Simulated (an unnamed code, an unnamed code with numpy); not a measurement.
# BeTe: doping and the phonons, part 3 of 3

Aim: how do added electrons or holes change the phonons of BeTe? The cell was relaxed beforehand at this level; its volume lies 6.9 % over that of the starting entry.

unnamed code; DFT PBE, scalar-relativistic, plane waves, PAW.

So far. Step 10 (Phonons, charge 0 e/cell): The highest branch reaches 528 cm⁻¹ on this path, at X. No branch goes imaginary on this path. Step 12 (Phonons, charge 0.02 e/cell): On this path the spectrum ends at 524 cm⁻¹ (at X). No branch goes imaginary on this path. The relaxed cell has a = 5.664 Å (conventional setting).

The database entry behind the starting cell differs from later determinations by our own check (an axis about 1.5 % short against later determinations), so it need not match the best structure at ambient conditions.

## Step 15: Ground state, charge 0.2 e/cell

Contents of input.yaml:

```yaml
crystal:
  lattice:
    - [0.0, 2.831874432, 2.831874432]
    - [2.831874432, 0.0, 2.831874432]
    - [2.831874432, 2.831874432, 0.0]
  atoms:
    - { symbol: Be, position: [0.0, 0.0, 0.0] }
    - { symbol: Te, position: [0.75, 0.75, 0.75] }
total_charge: 0.2
kpoints:
  mp_grid: { grid: [10, 10, 10] }
hamiltonian:
  xc: pbe
scf:
  occupations: { method: fermi_dirac, width: 0.026 }
  n_extra_bands: 8
output:
  forces: true
  stress: true
  eigenvalues: true
  populations: true
```

Launch:

```bash
> dft run input.yaml --threads 4 --pin off --max-ram 8192MiB --backend cpu --events-out ev --progress --plain --runs-dir out
```

Numbers of over 12 decimals in the logs are rounded to 6 here.

The log of the run:

```text
[...]
Crystal: 2 atoms, lattice volume = 45.421 Å³
Basis set: ecut = 420 eV, 893 PW (Γ), exchange–correlation on 54×54×54 points (8 copies of the dense FFT grid, shifted against one another)
Bands: 17, of which v1, the nominal top of the filled ones, is band 9 counted from 1 (8 counted from 0)
Symmetry: 24 space group operations
[...]
k-points: 47 of 1000 (time reversal used)
[...]
k-point 2: bands = [... 5 lower, -4.6811, 4.6942, 6.6741, 6.6741, 10.6015, 11.5379, 11.5379, 13.4176, ... 4 higher]
  k-point 46: bands = [... 5 lower, -3.2658, 2.6070, 3.7292, 4.1291, 11.6184, 12.1024, 13.7731, 14.1315, ... 4 higher]
--- Löwdin populations: 2 sites ---
  site symbol       q [e]
     0     Be      0.6970
     1     Te     16.7366
  spilling = 0.020583 (of n_electrons = 17.800000)
[key lines of the parts left out:]
SCF converged after 6 iterations
Free energy (F): -7074.801998 eV
Fermi energy:    6.501447 eV
P = ⅓ Tr σ = 0.3284 GPa (3.284 kbar)
```

Elapsed: 1.4 s, on 4 threads of Arm Neoverse V1, shared host; peak memory 0.35 GiB.

## Step 16: Phonons, charge 0.2 e/cell

input.yaml, the sections that differ from step 15:

```yaml
output:
  eigenvalues: true
phonons:
  method: dfpt
  qmesh: [2, 2, 2]
  temperatures: { t_max: 1000, t_step: 50 }
  qpath:
    path:
      - [[0.0, 0.0, 0.0], [-0.5, -0.5, 0.0], [-0.375, -0.375, 0.25]]
      - [[-0.375, 0.0, 0.375], [0.0, 0.0, 0.0], [0.0, 0.0, 0.5], [-0.5, -0.25, 0.25], [-0.5, -0.5, 0.0]]
    npoints: 10
# crystal, total_charge, kpoints, hamiltonian, scf: as in step 15
```

The log of the run:

```text
[...]
Crystal: 2 atoms, lattice volume = 45.421 Å³
Basis set: ecut = 420 eV, 893 PW (Γ), exchange–correlation on 54×54×54 points (8 copies of the dense FFT grid, shifted against one another)
Bands: 17, of which v1, the nominal top of the filled ones, is band 9 counted from 1 (8 counted from 0)
Symmetry: 24 space group operations
k-points: 47 of 1000 (time reversal used)
[...]
k-point 46: bands = [... 5 lower, -3.2659, 2.6070, 3.7292, 4.1291, 11.6184, 12.1024, 13.7731, 14.1315, ... 4 higher]
[...]
ASR residual: 1.208e-5 → 0.000e0 eV/Å²; symmetrization residual: 3.923e-6 eV/Å²
  ASR residual per site (eV/Å²): 1.92e-6 1.21e-5
  Γ frequencies (cm⁻¹): 0.00 0.00 0.00 373.33 373.33 373.33
--- Phonons (arbitrary-q DFPT): 3 irreducible q on the 2×2×2 mesh ---
[...]
interpolated dispersion: 62 rows × 6 modes
[...]
[key lines of the parts left out:]
SCF converged after 8 iterations
Free energy (F): -7074.801998 eV
Fermi energy:    6.501454 eV
```

It took 25 s on 4 threads; peak memory 0.8 GiB.

No LO-TO term. Phonon branches along the path, in cm⁻¹:

| point | branch 1 | branch 2 | branch 3 | branch 4 | branch 5 | branch 6 |
| --- | --- | --- | --- | --- | --- | --- |
| Γ | 0 | 0 | 0 | 373 | 373 | 373 |
| halfway | 66 | 66 | 109 | 386 | 386 | 426 |
| X | 95 | 95 | 150 | 411 | 411 | 485 |
| halfway | 94 | 101 | 147 | 409 | 414 | 478 |
| U | 89 | 111 | 141 | 406 | 421 | 459 |
| jump to K | 89 | 111 | 141 | 406 | 421 | 459 |
| halfway | 55 | 76 | 111 | 385 | 389 | 413 |
| Γ | 0 | 0 | 0 | 373 | 373 | 373 |
| halfway | 48 | 48 | 102 | 380 | 380 | 404 |
| L | 67 | 67 | 141 | 386 | 386 | 433 |
| halfway | 81 | 99 | 138 | 396 | 414 | 438 |
| W | 102 | 108 | 138 | 404 | 439 | 446 |
| halfway | 99 | 101 | 145 | 408 | 419 | 472 |
| X | 95 | 95 | 150 | 411 | 411 | 485 |

The phonon branches as a text plot (rows in cm⁻¹):

```
    475 |         *******                                    ****
    455 |        *       **                              ****
    434 |      **          ****                **************
    414 |    **   ***************            **      ***  *******
    394 |   *  ***         *********      ***  ***********
    374 |******                  **************
    354 |
    333 |
    313 |
    293 |
    273 |
    253 |
    232 |
    212 |
    192 |
    172 |
    152 |         ********                                  *****
    131 |       **        ******              **************
    111 |      *       ******** *           **         *******
     91 |    **  ***********   * *         *        ******  *****
     71 |   *  **           ********      *    ********
     51 |  ****                 *****    *  ***
     30 | **                      ****  ****
     10 |**                          ****
         Γ           X  U|K            Γ         L        W     X
```

On this path the spectrum ends at 485 cm⁻¹ (at X). No branch goes imaginary on this path.

## Step 17: The series

This step: DFT PBE, scalar-relativistic, plane waves, PAW (unnamed code with numpy post-processing).

At the cell of the ground state; adiabatic phonons, no LO-TO term. Series, by row:

| cell charge x on a uniform background (positive: holes) (e/cell) | carriers (cm^-3) | pressure change (GPa) | gap between the band sets (eV) | Fermi level - valence top (eV) | largest force component (eV/Å) | highest Γ mode (cm⁻¹) | lowest optical Γ mode (cm⁻¹) | lowest mode off Γ (cm⁻¹) |
| --- | --- | --- | --- | --- | --- | --- | --- | --- |
| -0.2 | 4.40e21 | -1.098 | 1.938 | 2.674 | 0 | 416.7 | 416.7 | 68 |
| -0.08 | 1.76e21 | -0.513 | 1.986 | 2.447 | 0 | 442 | 442 | 70 |
| -0.02 | 4.40e20 | -0.143 | 2.017 | 2.218 | 0 | 449.9 | 449.9 | 70.2 |
| 0 | 0 | -0.003 | 2.029 | - | 0 | 453.9 | 453.9 | 70.1 |
| 0.02 | 4.40e20 | 0 | 2.042 | -0.1277 | 0 | 397.3 | 397.3 | 70.2 |
| 0.08 | 1.76e21 | 0.056 | 2.084 | -0.411 | 0 | 395.1 | 395.1 | 69.7 |
| 0.2 | 4.40e21 | 0.324 | 2.163 | -0.6473 | 0 | 373.3 | 373.3 | 67.2 |

The frequency by cell charge x on a uniform background (positive: holes):

| cell charge x on a uniform background (positive: holes) (e/cell) | highest Γ mode (cm⁻¹) | lowest optical Γ mode (cm⁻¹) | lowest mode off Γ (cm⁻¹) |
| --- | --- | --- | --- |
| -0.200 | 417 | 417 | 68 |
| -0.080 | 442 | 442 | 70 |
| -0.020 | 450 | 450 | 70.2 |
| 0.000 | 454 | 454 | 70.1 |
| 0.020 | 397 | 397 | 70.2 |
| 0.080 | 395 | 395 | 69.7 |
| 0.200 | 373 | 373 | 67.2 |

## Step 18: Results

```json
{
 "cell charge x on a uniform background (positive: holes) (e/cell), first and last": "-0.2 and 0.2",
 "pressure change (GPa), first and last": "-1.098 and 0.324",
 "gap between the band sets (eV), first and last": "1.938 and 2.163",
 "Fermi level - valence top (eV), first and last": "2.674 and -0.6473",
 "highest Γ mode (cm⁻¹), first and last": "416.7 and 373.3",
 "lowest optical Γ mode (cm⁻¹), first and last": "416.7 and 373.3",
 "lowest mode off Γ (cm⁻¹), first and last": "68 and 67.2"
}
```

What this shows: With electrons at 4.4e21 cm⁻³ the highest zone-centre frequency falls by 8.2 %. With holes at 4.4e21 cm⁻³ the highest zone-centre frequency falls by 17.8 %. The highest zone-centre frequency goes from 454 to 373 cm⁻¹ at the last point. The lowest frequency off the zone centre on the q-mesh goes from 70 to 67 cm⁻¹ at the last point. Frequencies are ranked by size, not followed by pattern, so where modes cross a single mode can soften far more than these figures show. The ions stay at the places of the neutral crystal. The added charge is neutralised by a uniform background, so no dopant atoms are present, and the pressure of such a cell depends on that convention. Spin–orbit coupling is left out, which can shift and split bands of the heavier elements.

[Launcher and loader lines and one remark on files are left out of these logs.]

[Logs are printed without paths, hosts, clocks, repeated set-up lines and the standing remarks that a program may print on its own settings, such as how far it seeks lower states.]

[Hosts, paths, dates, database ids (printed as entryN), source tags and the programs' standing remarks are cut or masked in the printed files.]
